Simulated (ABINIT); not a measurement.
# Quasiparticle gap of GaS (P6_3/mmc) in ABINIT, part 2 of 3

Wanted: ground state, empty states, screening and self-energy for GaS (P6_3/mmc).

ABINIT 10.8.3; PBE and many-body steps on it, plane waves. Known limits of the many-body steps: not at the basis limit; no spin-orbit coupling; coarse k mesh.

So far. Step 2 (Ground state): The gap is indirect, with the least direct gap 0.06 eV higher.

## (3) Bands along the symmetry lines

Level of this step: DFT, PBE, plane waves, norm-conserving pseudopotentials (ABINIT).

The cheap functional maps the bands first; the places of the edges decide which points the dearer methods must see.

run.abi reads:

```
acell 3*1.0 Angstrom
rprim 
  3.585000000019 -0.000000000004 0.000000000000
  -1.792500000006 3.104701072586 0.000000000000
  0.000000000000 0.000000000000 15.500000000000
ntypat 2
znucl 31 16
natom 8
typat 1 1 1 1 2 2 2 2
xred 
  0.333333333333 0.666666666667 0.170000000000
  0.666666666667 0.333333333333 0.670000000000
  0.333333333333 0.666666666667 0.330000000000
  0.666666666667 0.333333333333 0.830000000000
  0.333333333333 0.666666666667 0.600000000000
  0.666666666667 0.333333333333 0.100000000000
  0.333333333333 0.666666666667 0.900000000000
  0.666666666667 0.333333333333 0.400000000000
pp_dirpath "pseudos"
pseudos "Ga.upf, S.upf"
ecut 45
iscf -2
irdden 1
kptopt 0
nkpt 30
kpt 
  0.00000000 0.00000000 0.00000000
  0.16666667 0.00000000 0.00000000
  0.33333333 0.00000000 0.00000000
  0.50000000 0.00000000 0.00000000
  0.44444444 0.11111111 0.00000000
  0.38888889 0.22222222 0.00000000
  0.33333333 0.33333333 0.00000000
  0.22222222 0.22222222 0.00000000
  0.11111111 0.11111111 0.00000000
  0.00000000 0.00000000 0.00000000
  0.00000000 0.00000000 0.16666667
  0.00000000 0.00000000 0.33333333
  0.00000000 0.00000000 0.50000000
  0.16666667 0.00000000 0.50000000
  0.33333333 0.00000000 0.50000000
  0.50000000 0.00000000 0.50000000
  0.44444444 0.11111111 0.50000000
  0.38888889 0.22222222 0.50000000
  0.33333333 0.33333333 0.50000000
  0.22222222 0.22222222 0.50000000
  0.11111111 0.11111111 0.50000000
  0.00000000 0.00000000 0.50000000
  0.50000000 0.00000000 0.50000000
  0.50000000 0.00000000 0.33333333
  0.50000000 0.00000000 0.16666667
  0.50000000 0.00000000 0.00000000
  0.33333333 0.33333333 0.50000000
  0.33333333 0.33333333 0.33333333
  0.33333333 0.33333333 0.16666667
  0.33333333 0.33333333 0.00000000
istwfk *1
nband 67
nbdbuf 8
tolwfr 1e-07
nstep 50
prtwf 0
prtvol 0
indata_prefix "in"
outdata_prefix "out"
tmpdata_prefix "tmp"
```

Command:

```
> OMP_NUM_THREADS=1 mpirun -n 8 abinit run.abi > log
```

Numbers of over 12 decimals in the logs are rounded to 6 here.

The program printed:

```text
.Version 10.8.3 of ABINIT. v10.8.2 released Aug 2026.

 Symmetries : space group P6_3/m m c (#194); Bravais hP (primitive hexag.)
[... echo of the input left out ...]
== DATASET  1 ==================================================================
-   mpi_nproc: 8, omp_nthreads: 1 (-1 if OMP is not activated)

--- !DatasetInfo
iteration_state: {dtset: 1, }
dimensions: {natom: 8, nkpt: 30, mband: 67, nsppol: 1, nspinor: 1, nspden: 1, mpw: 16842, }
cutoff_energies: {ecut:  45.0, pawecutdg:  -1.0, }
electrons: {nelect:   1.08000000E+02, charge:   0.00000000E+00, occopt:   1.00000000E+00, tsmear:   1.00000000E-02, }

 Real(R)+Recip(G) space primitive vectors, cartesian coordinates (Bohr,Bohr^-1):
 R(1)=  6.7746682  0.0000000  0.0000000  G(1)=  0.1476087  0.0852219  0.0000000
 R(2)= -3.3873341  5.8670347  0.0000000  G(2)=  0.0000000  0.1704439  0.0000000
 R(3)=  0.0000000  0.0000000 29.2907550  G(3)=  0.0000000  0.0000000  0.0341405
 Unit cell volume ucvol=  1.1642259E+03 bohr^3
 Angles (23,13,12)=  9.00000000E+01  9.00000000E+01  1.20000000E+02 degrees

 getcut: wavevector=  0.0000  0.0000  0.0000  ngfft=  45  45 180
         ecut(hartree)=     45.000   => boxcut(ratio)=   2.03503

--- Pseudopotential description ------------------------------------------------
- Ga Generated using ONCVPSP code by D. R. Hamann
- 31.00000  21.00000  171031                  znucl, zion, pspdat
12 -101130 2 -1 1902                          pspcod,pspxc,lmax,lloc,mmax
     nproj     2     2     2
  pspatm : epsatm=   21.85474337
         --- l  ekb(1:nproj) -->
             0    4.962806   -1.220223
             1   -5.679278   -1.350476
             2  -10.596651   -3.839775
 pspatm: atomic psp has been read  and splines computed

- S Generated using ONCVPSP code by D. R. Hamann
- 16.00000   6.00000  220131                  znucl, zion, pspdat
12 -101130 2 -1 1148                          pspcod,pspxc,lmax,lloc,mmax
     nproj     2     2     2
  pspatm : epsatm=    9.04179067
         --- l  ekb(1:nproj) -->
[...]
pspatm: atomic psp has been read  and splines computed

--------------------------------------------------------------------------------

================================================================================
 prteigrs : about to open file out_EIG
 Non-SCF case, kpt    1 (  0.00000  0.00000  0.00000), residuals and eigenvalues=
  5.01E-08  3.46E-08  8.63E-08  4.06E-08  2.31E-08  4.94E-08  1.31E-08  4.58E-08
  1.05E-08  2.63E-08  1.19E-08  2.84E-08  2.05E-08  2.20E-08  1.99E-08  1.32E-08
  6.51E-08  5.71E-08  4.21E-08  6.47E-08  4.25E-08  7.72E-08  4.81E-08  6.76E-08
[...]
-5.1196E+00 -5.1196E+00 -5.1196E+00 -5.1196E+00 -3.3070E+00 -3.3070E+00
 -3.3069E+00 -3.3069E+00 -3.3069E+00 -3.3069E+00 -3.3069E+00 -3.3069E+00
 -3.3053E+00 -3.3053E+00 -3.3049E+00 -3.3047E+00 -3.8441E-01 -3.8438E-01
[...]
3.9947E-01
[...]
4.4734E-01
 Non-SCF case, kpt   30 (  0.33333  0.33333  0.00000), residuals and eigenvalues=
[...]
2.3170E-01  2.5101E-01  2.8270E-01  2.8270E-01  3.2283E-01  3.2283E-01
  3.2904E-01  3.7523E-01  4.0924E-01  4.0925E-01  4.4121E-01  4.4129E-01
  4.4540E-01

--- !ResultsGS
iteration_state: {dtset: 1, }
comment   : Summary of ground state results
lattice_vectors:
- [  6.7746682,  -0.0000000,   0.0000000, ]
- [ -3.3873341,   5.8670347,   0.0000000, ]
- [  0.0000000,   0.0000000,  29.2907550, ]
lattice_lengths: [   6.77467,    6.77467,   29.29075, ]
lattice_angles: [ 90.000,  90.000, 120.000, ] # degrees, (23, 13, 12)
lattice_volume:   1.1642259E+03
convergence: {deltae:  0.000E+00, res2:  0.000E+00, residm:  9.990E-08, diffor:  0.000E+00, }
etotal    :  -1.03744528E+03
entropy   :   0.00000000E+00
fermie    :   1.66427223E-01
cartesian_stress_tensor: null
pressure_GPa: null
xred      :
- [  3.3333E-01,   6.6667E-01,   1.7000E-01, Ga]
- [  6.6667E-01,   3.3333E-01,   6.7000E-01, Ga]
- [  3.3333E-01,   6.6667E-01,   3.3000E-01, Ga]
- [  6.6667E-01,   3.3333E-01,   8.3000E-01, Ga]
- [  3.3333E-01,   6.6667E-01,   6.0000E-01,  S]
- [  6.6667E-01,   3.3333E-01,   1.0000E-01,  S]
- [  3.3333E-01,   6.6667E-01,   9.0000E-01,  S]
- [  6.6667E-01,   3.3333E-01,   4.0000E-01,  S]
cartesian_forces: null
force_length_stats: {min: null, max: null, mean: null, }

 Integrated electronic density in atomic spheres:
 ------------------------------------------------
 Atom  Sphere_radius  Integrated_density
[...]
================================================================================

 ----iterations are completed or convergence reached----

 Mean square residual over all n,k,spin=   49.389E-09; max=  99.902E-09
 reduced coordinates (array xred) for    8 atoms
[...]
cartesian coordinates (angstrom) at end:
    1      2.33e-12     2.069801     2.635000
    2      1.792500     1.034900    10.385000
    3      2.33e-12     2.069801     5.115000
[...]
7      2.33e-12     2.069801    13.950000
    8      1.792500     1.034900     6.200000
 length scales=  1.889726125908  1.889726125908  1.889726125908 bohr
              =  1.000000000000  1.000000000000  1.000000000000 angstroms
 prteigrs : about to open file out_EIG
 Eigenvalues (hartree) for nkpt=  30  k points:
 kpt#   1, nband= 67, wtk=  1.00000, kpt=  0.0000  0.0000  0.0000 (reduced coord)
[...]
kpt#   2, nband= 67, wtk=  1.00000, kpt=  0.1667  0.0000  0.0000 (reduced coord)
[...]
kpt#   3, nband= 67, wtk=  1.00000, kpt=  0.3333  0.0000  0.0000 (reduced coord)
[...]
kpt#  29, nband= 67, wtk=  1.00000, kpt=  0.3333  0.3333  0.1667 (reduced coord)
[...]
0.44244    0.44253    0.44734
 kpt#  30, nband= 67, wtk=  1.00000, kpt=  0.3333  0.3333  0.0000 (reduced coord)
[...]
0.05501    0.05501    0.07947    0.07947    0.09457    0.09457    0.23170    0.25101
   0.28270    0.28270    0.32283    0.32283    0.32904    0.37523    0.40924    0.40925
   0.44121    0.44129    0.44540

== END DATASET(S) ==============================================================
================================================================================

 -outvars: echo values of variables after computation  --------
            nband          67
             nkpt          30
          spgroup         194
 [... the other variables as echoed above ...]

 Calculation completed.
```

Wall time 1.9 min (8 MPI ranks of Arm Neoverse V2, shared host); peak memory 1.4 GiB; 16 min of CPU time.

This step gave:

```
gap                        : 1.581 eV
k of the valence top       : 0, 0, 0
k of the conduction bottom : 0.5, 0, 0
least direct gap           : 1.643 eV
```

The gap is 1.581 eV, as in the run before at this level.

The electronic bands at the labelled points (eV, zero at the top of the highest filled band):

```tsv
point	band 51	band 52	band 53	band 54	band 55	band 56	band 57	band 58
Γ	-1.45	-1.43	-1.43	0.00	1.64	2.34	2.84	3.05
M	-2.58	-2.37	-2.19	-1.64	1.58	1.68	2.07	2.36
K	-2.37	-2.37	-1.96	-1.96	1.78	2.30	3.16	3.16
Γ	-1.45	-1.43	-1.43	0.00	1.64	2.34	2.84	3.05
A	-1.46	-1.46	-0.73	-0.73	2.08	2.08	2.93	2.93
L	-2.58	-2.58	-1.91	-1.91	1.79	1.79	2.04	2.04
H	-2.55	-2.55	-1.84	-1.84	2.00	2.00	3.06	3.06
A	-1.46	-1.46	-0.73	-0.73	2.08	2.08	2.93	2.93
jump to L	-2.58	-2.58	-1.91	-1.91	1.79	1.79	2.04	2.04
M	-2.58	-2.37	-2.19	-1.64	1.58	1.68	2.07	2.36
jump to H	-2.55	-2.55	-1.84	-1.84	2.00	2.00	3.06	3.06
K	-2.37	-2.37	-1.96	-1.96	1.78	2.30	3.16	3.16
```

## (4) Empty states on the mesh, 3×3×1 mesh, 498 bands

The sums over transitions need many empty states on a uniform mesh; this step solves for them.

run.abi reads:

```
acell 3*1.0 Angstrom
rprim 
  3.585000000019 -0.000000000004 0.000000000000
  -1.792500000006 3.104701072586 0.000000000000
  0.000000000000 0.000000000000 15.500000000000
ntypat 2
znucl 31 16
natom 8
typat 1 1 1 1 2 2 2 2
xred 
  0.333333333333 0.666666666667 0.170000000000
  0.666666666667 0.333333333333 0.670000000000
  0.333333333333 0.666666666667 0.330000000000
  0.666666666667 0.333333333333 0.830000000000
  0.333333333333 0.666666666667 0.600000000000
  0.666666666667 0.333333333333 0.100000000000
  0.333333333333 0.666666666667 0.900000000000
  0.666666666667 0.333333333333 0.400000000000
pp_dirpath "pseudos"
pseudos "Ga.upf, S.upf"
ecut 45
ngkpt 3 3 1
nshiftk 1
shiftk 0 0 0
kptopt 1
chksymbreak 0
iscf -2
irdden 1
istwfk *1
nband 498
nbdbuf 44
tolwfr 1e-09
nstep 60
prtvol 0
indata_prefix "in"
outdata_prefix "out"
tmpdata_prefix "tmp"
```

Command:

```
> OMP_NUM_THREADS=2 mpirun -n 3 abinit run.abi > log
```

The program printed:

```text
.Version 10.8.3 of ABINIT. v10.8.2 released Aug 2026.

 Symmetries : space group P6_3/m m c (#194); Bravais hP (primitive hexag.)
[... echo of the input left out ...]
== DATASET  1 ==================================================================
-   mpi_nproc: 3, omp_nthreads: 2 (-1 if OMP is not activated)

--- !DatasetInfo
iteration_state: {dtset: 1, }
dimensions: {natom: 8, nkpt: 3, mband: 498, nsppol: 1, nspinor: 1, nspden: 1, mpw: 16842, }
cutoff_energies: {ecut:  45.0, pawecutdg:  -1.0, }
electrons: {nelect:   1.08000000E+02, charge:   0.00000000E+00, occopt:   1.00000000E+00, tsmear:   1.00000000E-02, }

 Real(R)+Recip(G) space primitive vectors, cartesian coordinates (Bohr,Bohr^-1):
 R(1)=  6.7746682  0.0000000  0.0000000  G(1)=  0.1476087  0.0852219  0.0000000
 R(2)= -3.3873341  5.8670347  0.0000000  G(2)=  0.0000000  0.1704439  0.0000000
 R(3)=  0.0000000  0.0000000 29.2907550  G(3)=  0.0000000  0.0000000  0.0341405
 Unit cell volume ucvol=  1.1642259E+03 bohr^3
 Angles (23,13,12)=  9.00000000E+01  9.00000000E+01  1.20000000E+02 degrees

 getcut: wavevector=  0.0000  0.0000  0.0000  ngfft=  45  45 180
         ecut(hartree)=     45.000   => boxcut(ratio)=   2.03503

--- Pseudopotential description ------------------------------------------------
- Ga Generated using ONCVPSP code by D. R. Hamann
- 31.00000  21.00000  171031                  znucl, zion, pspdat
12 -101130 2 -1 1902                          pspcod,pspxc,lmax,lloc,mmax
     nproj     2     2     2
  pspatm : epsatm=   21.85474337
         --- l  ekb(1:nproj) -->
             0    4.962806   -1.220223
             1   -5.679278   -1.350476
             2  -10.596651   -3.839775
 pspatm: atomic psp has been read  and splines computed

- S Generated using ONCVPSP code by D. R. Hamann
- 16.00000   6.00000  220131                  znucl, zion, pspdat
12 -101130 2 -1 1148                          pspcod,pspxc,lmax,lloc,mmax
     nproj     2     2     2
  pspatm : epsatm=    9.04179067
         --- l  ekb(1:nproj) -->
[...]
pspatm: atomic psp has been read  and splines computed

--------------------------------------------------------------------------------

================================================================================
 prteigrs : about to open file out_EIG
 Non-SCF case, kpt    1 (  0.00000  0.00000  0.00000), residuals and eigenvalues=
  2.30E-10  2.23E-10  2.42E-10  1.92E-10  1.54E-10  1.40E-10  1.71E-10  1.55E-10
  1.55E-10  1.96E-10  2.30E-10  1.73E-10  1.75E-10  1.83E-10  1.26E-10  1.41E-10
  4.59E-10  3.55E-10  2.82E-10  2.53E-10  2.77E-10  3.65E-10  4.25E-10  3.55E-10
[...]
8.28E-04  3.34E-04
 -5.1196E+00 -5.1196E+00 -5.1196E+00 -5.1196E+00 -3.3070E+00 -3.3070E+00
 -3.3069E+00 -3.3069E+00 -3.3069E+00 -3.3069E+00 -3.3069E+00 -3.3069E+00
 -3.3053E+00 -3.3053E+00 -3.3049E+00 -3.3047E+00 -3.8441E-01 -3.8438E-01
[...]
3.8709E+00  3.8710E+00  3.8748E+00  3.8784E+00  3.8784E+00  3.8787E+00
  3.8788E+00  3.8858E+00  3.8969E+00  3.9056E+00  3.9077E+00  3.9414E+00
 prteigrs : prtvol=0 or 1, do not print more k-points.

--- !ResultsGS
iteration_state: {dtset: 1, }
comment   : Summary of ground state results
lattice_vectors:
- [  6.7746682,  -0.0000000,   0.0000000, ]
- [ -3.3873341,   5.8670347,   0.0000000, ]
- [  0.0000000,   0.0000000,  29.2907550, ]
lattice_lengths: [   6.77467,    6.77467,   29.29075, ]
lattice_angles: [ 90.000,  90.000, 120.000, ] # degrees, (23, 13, 12)
lattice_volume:   1.1642259E+03
convergence: {deltae:  0.000E+00, res2:  0.000E+00, residm:  9.919E-10, diffor:  0.000E+00, }
etotal    :  -1.03744528E+03
entropy   :   0.00000000E+00
fermie    :   1.66427223E-01
cartesian_stress_tensor: null
pressure_GPa: null
xred      :
- [  3.3333E-01,   6.6667E-01,   1.7000E-01, Ga]
- [  6.6667E-01,   3.3333E-01,   6.7000E-01, Ga]
- [  3.3333E-01,   6.6667E-01,   3.3000E-01, Ga]
- [  6.6667E-01,   3.3333E-01,   8.3000E-01, Ga]
- [  3.3333E-01,   6.6667E-01,   6.0000E-01,  S]
- [  6.6667E-01,   3.3333E-01,   1.0000E-01,  S]
- [  3.3333E-01,   6.6667E-01,   9.0000E-01,  S]
- [  6.6667E-01,   3.3333E-01,   4.0000E-01,  S]
cartesian_forces: null
force_length_stats: {min: null, max: null, mean: null, }

 Integrated electronic density in atomic spheres:
 ------------------------------------------------
 Atom  Sphere_radius  Integrated_density
[...]
================================================================================

 ----iterations are completed or convergence reached----

 Mean square residual over all n,k,spin=   30.964E-11; max=  99.193E-11
 reduced coordinates (array xred) for    8 atoms
[...]
0.333333333333      0.666666666667      0.900000000000
       0.666666666667      0.333333333333      0.400000000000

 cartesian coordinates (angstrom) at end:
    1      2.33e-12     2.069801     2.635000
    2      1.792500     1.034900    10.385000
    3      2.33e-12     2.069801     5.115000
[...]
7      2.33e-12     2.069801    13.950000
    8      1.792500     1.034900     6.200000
 length scales=  1.889726125908  1.889726125908  1.889726125908 bohr
              =  1.000000000000  1.000000000000  1.000000000000 angstroms
 prteigrs : about to open file out_EIG
 Eigenvalues (hartree) for nkpt=   3  k points:
 kpt#   1, nband=498, wtk=  0.11111, kpt=  0.0000  0.0000  0.0000 (reduced coord)
[...]
3.82167    3.82167    3.83188    3.84003    3.84913    3.85009    3.87095    3.87100
   3.87476    3.87836    3.87840    3.87874    3.87883    3.88582    3.89686    3.90562
   3.90774    3.94141
 prteigrs : prtvol=0 or 1, do not print more k-points.

== END DATASET(S) ==============================================================
================================================================================

 -outvars: echo values of variables after computation  --------
            nband         498
             nkpt           3
          spgroup         194
 [... the other variables as echoed above ...]

 Calculation completed.
```

It took 6.1 min on 3 MPI ranks; peak memory 0.95 GiB.

This step gave:

```
gap                                                           : 1.643 eV
k of the valence top                                          : 0, 0, 0
k of the conduction bottom                                    : 0, 0, 0
least direct gap                                              : 1.643 eV
k points computed                                             : 3
lowest point of the top converged band, above the valence top : 91.8931 eV
```

On this mesh the gap is 1.643 eV. The earlier step found 1.581 eV, so this mesh misses an edge.

## (5) Screening, 3×3×1 mesh, 454 bands, screening to 149.7 eV

The RPA dielectric matrix is built and inverted for each q.

This step: RPA screening on PBE, plane waves, norm-conserving pseudopotentials.

Changes to run.abi since step 4:

```diff
@@ -26,10 +26,11 @@
 chksymbreak 0
-iscf -2
-irdden 1
 istwfk *1
-nband 498
-nbdbuf 44
-tolwfr 1e-09
-nstep 60
-prtvol 0
+occopt 1
+irdwfk 1
+optdriver 3
+nband 454
+ecuteps 5.5
+inclvkb 2
+awtr 1
+symchi 1
 indata_prefix "in"
```

Command:

```
> OMP_NUM_THREADS=1 mpirun -n 8 abinit run.abi > log
```

The program printed:

```text
.Version 10.8.3 of ABINIT. v10.8.2 released Aug 2026.

 Symmetries : space group P6_3/m m c (#194); Bravais hP (primitive hexag.)
[... echo of the input left out ...]
== DATASET  1 ==================================================================
-   mpi_nproc: 8, omp_nthreads: 1 (-1 if OMP is not activated)

--- !DatasetInfo
iteration_state: {dtset: 1, }
dimensions: {natom: 8, nkpt: 3, mband: 454, nsppol: 1, nspinor: 1, nspden: 1, mpw: 16842, }
cutoff_energies: {ecut:  45.0, pawecutdg:  -1.0, }
electrons: {nelect:   1.08000000E+02, charge:   0.00000000E+00, occopt:   1.00000000E+00, tsmear:   1.00000000E-02, }

 SCREENING: Calculation of the susceptibility and dielectric matrices

 Based on a program developped by R.W. Godby, V. Olevano, G. Onida, and L. Reining.
 Incorporated in ABINIT by V. Olevano, G.-M. Rignanese, and M. Torrent.
.Using double precision arithmetic ; gwpc =  8

[... cell and pseudopotentials left out ...]
--------------------------------------------------------------------------------

 ==== K-mesh for the wavefunctions ====
 Number of points in the irreducible wedge :     3
[... list of points left out ...]
 Together with 24 symmetry operations and time-reversal symmetry
 yields     9 points in the full Brillouin Zone.

 ==== Q-mesh for the screening function ====
 Number of points in the irreducible wedge :     3
[... list of points left out ...]
 Together with 24 symmetry operations and time-reversal symmetry
 yields     9 points in the full Brillouin Zone.

 setmesh: FFT mesh size selected  =    24x   24x  120
          total number of points  =        69120

 vcoul_init : cutoff-mode = AUXILIARY_FUNCTION
 q-points for optical limit:   1
     1)      0.000010    0.000020    0.000030

- screening: taking advantage of time-reversal symmetry
- Maximum band index for partially occupied states nbvw = 54
- Remaining bands to be divided among processors   nbcw = 400
- Number of bands treated by each node ~50

 Number of electrons calculated from density =  108.0000; Expected =  108.0000
 average of density, n =  0.092766
 r_s =    1.3704
 omega_plasma =   29.3798 [eV]

 calculating chi0 at frequencies [eV] :
  1    0.000000E+00    0.000000E+00
  2    0.000000E+00    2.937980E+01

--------------------------------------------------------------------------------
  q-point number  1        q = ( 0.000000, 0.000000, 0.000000) [r.l.u.]
--------------------------------------------------------------------------------
[... chi0 elements left out ...]
 For q-point:  0.000010 0.000020 0.000030
  dielectric constant =   9.6552
  dielectric constant without local fields =  11.0650

  Average fulfillment of the sum rule on Im[epsilon] for q-point    1 :     52.10  [%]
[... wings left out ...]
  q-point number  2        q = ( 0.333333, 0.000000, 0.000000) [r.l.u.]
--------------------------------------------------------------------------------
[... chi0 elements left out ...]
  Average fulfillment of the sum rule on Im[epsilon] for q-point    2 :     50.29  [%]

 [... 1 further q-points ...]
```

Elapsed: 3.7 min, on 8 MPI ranks; peak memory 5.4 GiB.

Numbers from this step:

```
ε∞ with local fields, on this mesh, along the program's q direction : 9.655
the same without local fields                                       : 11.06
plasma frequency                                                    : 29.38 eV
plane waves in the screening matrix                                 : 739
```

Local fields lower ε∞ by 13 %. On a Γ-centred mesh this coarse the value itself is usually too large, while a short band sum pulls it down.

[end of part 2 of 3]

[Paths, hosts, dates, memory and timing lines, banners, echoed tables and standing remarks are left out of the program output.]

[Logs are printed without paths, hosts, clocks, repeated set-up lines and the standing remarks that a program may print on its own settings, such as how far it seeks lower states.]

[Runs of the session that timed out or met a known fault of the program may be left out.]

[Hosts, paths, dates, database ids (printed as entryN), source tags and the programs' standing remarks are cut or masked in the printed files.]

[G0W0 gaps are taken among the corrected bands and points alone; a level outside them can change the order at an edge.]

[Where the unnamed code stands beside ABINIT at settings called matched, ABINIT's density can come from a denser mesh and the files from another edition; pairs whose starting gaps differed by over 0.03 eV were left out, so agreement reads better than it is.]
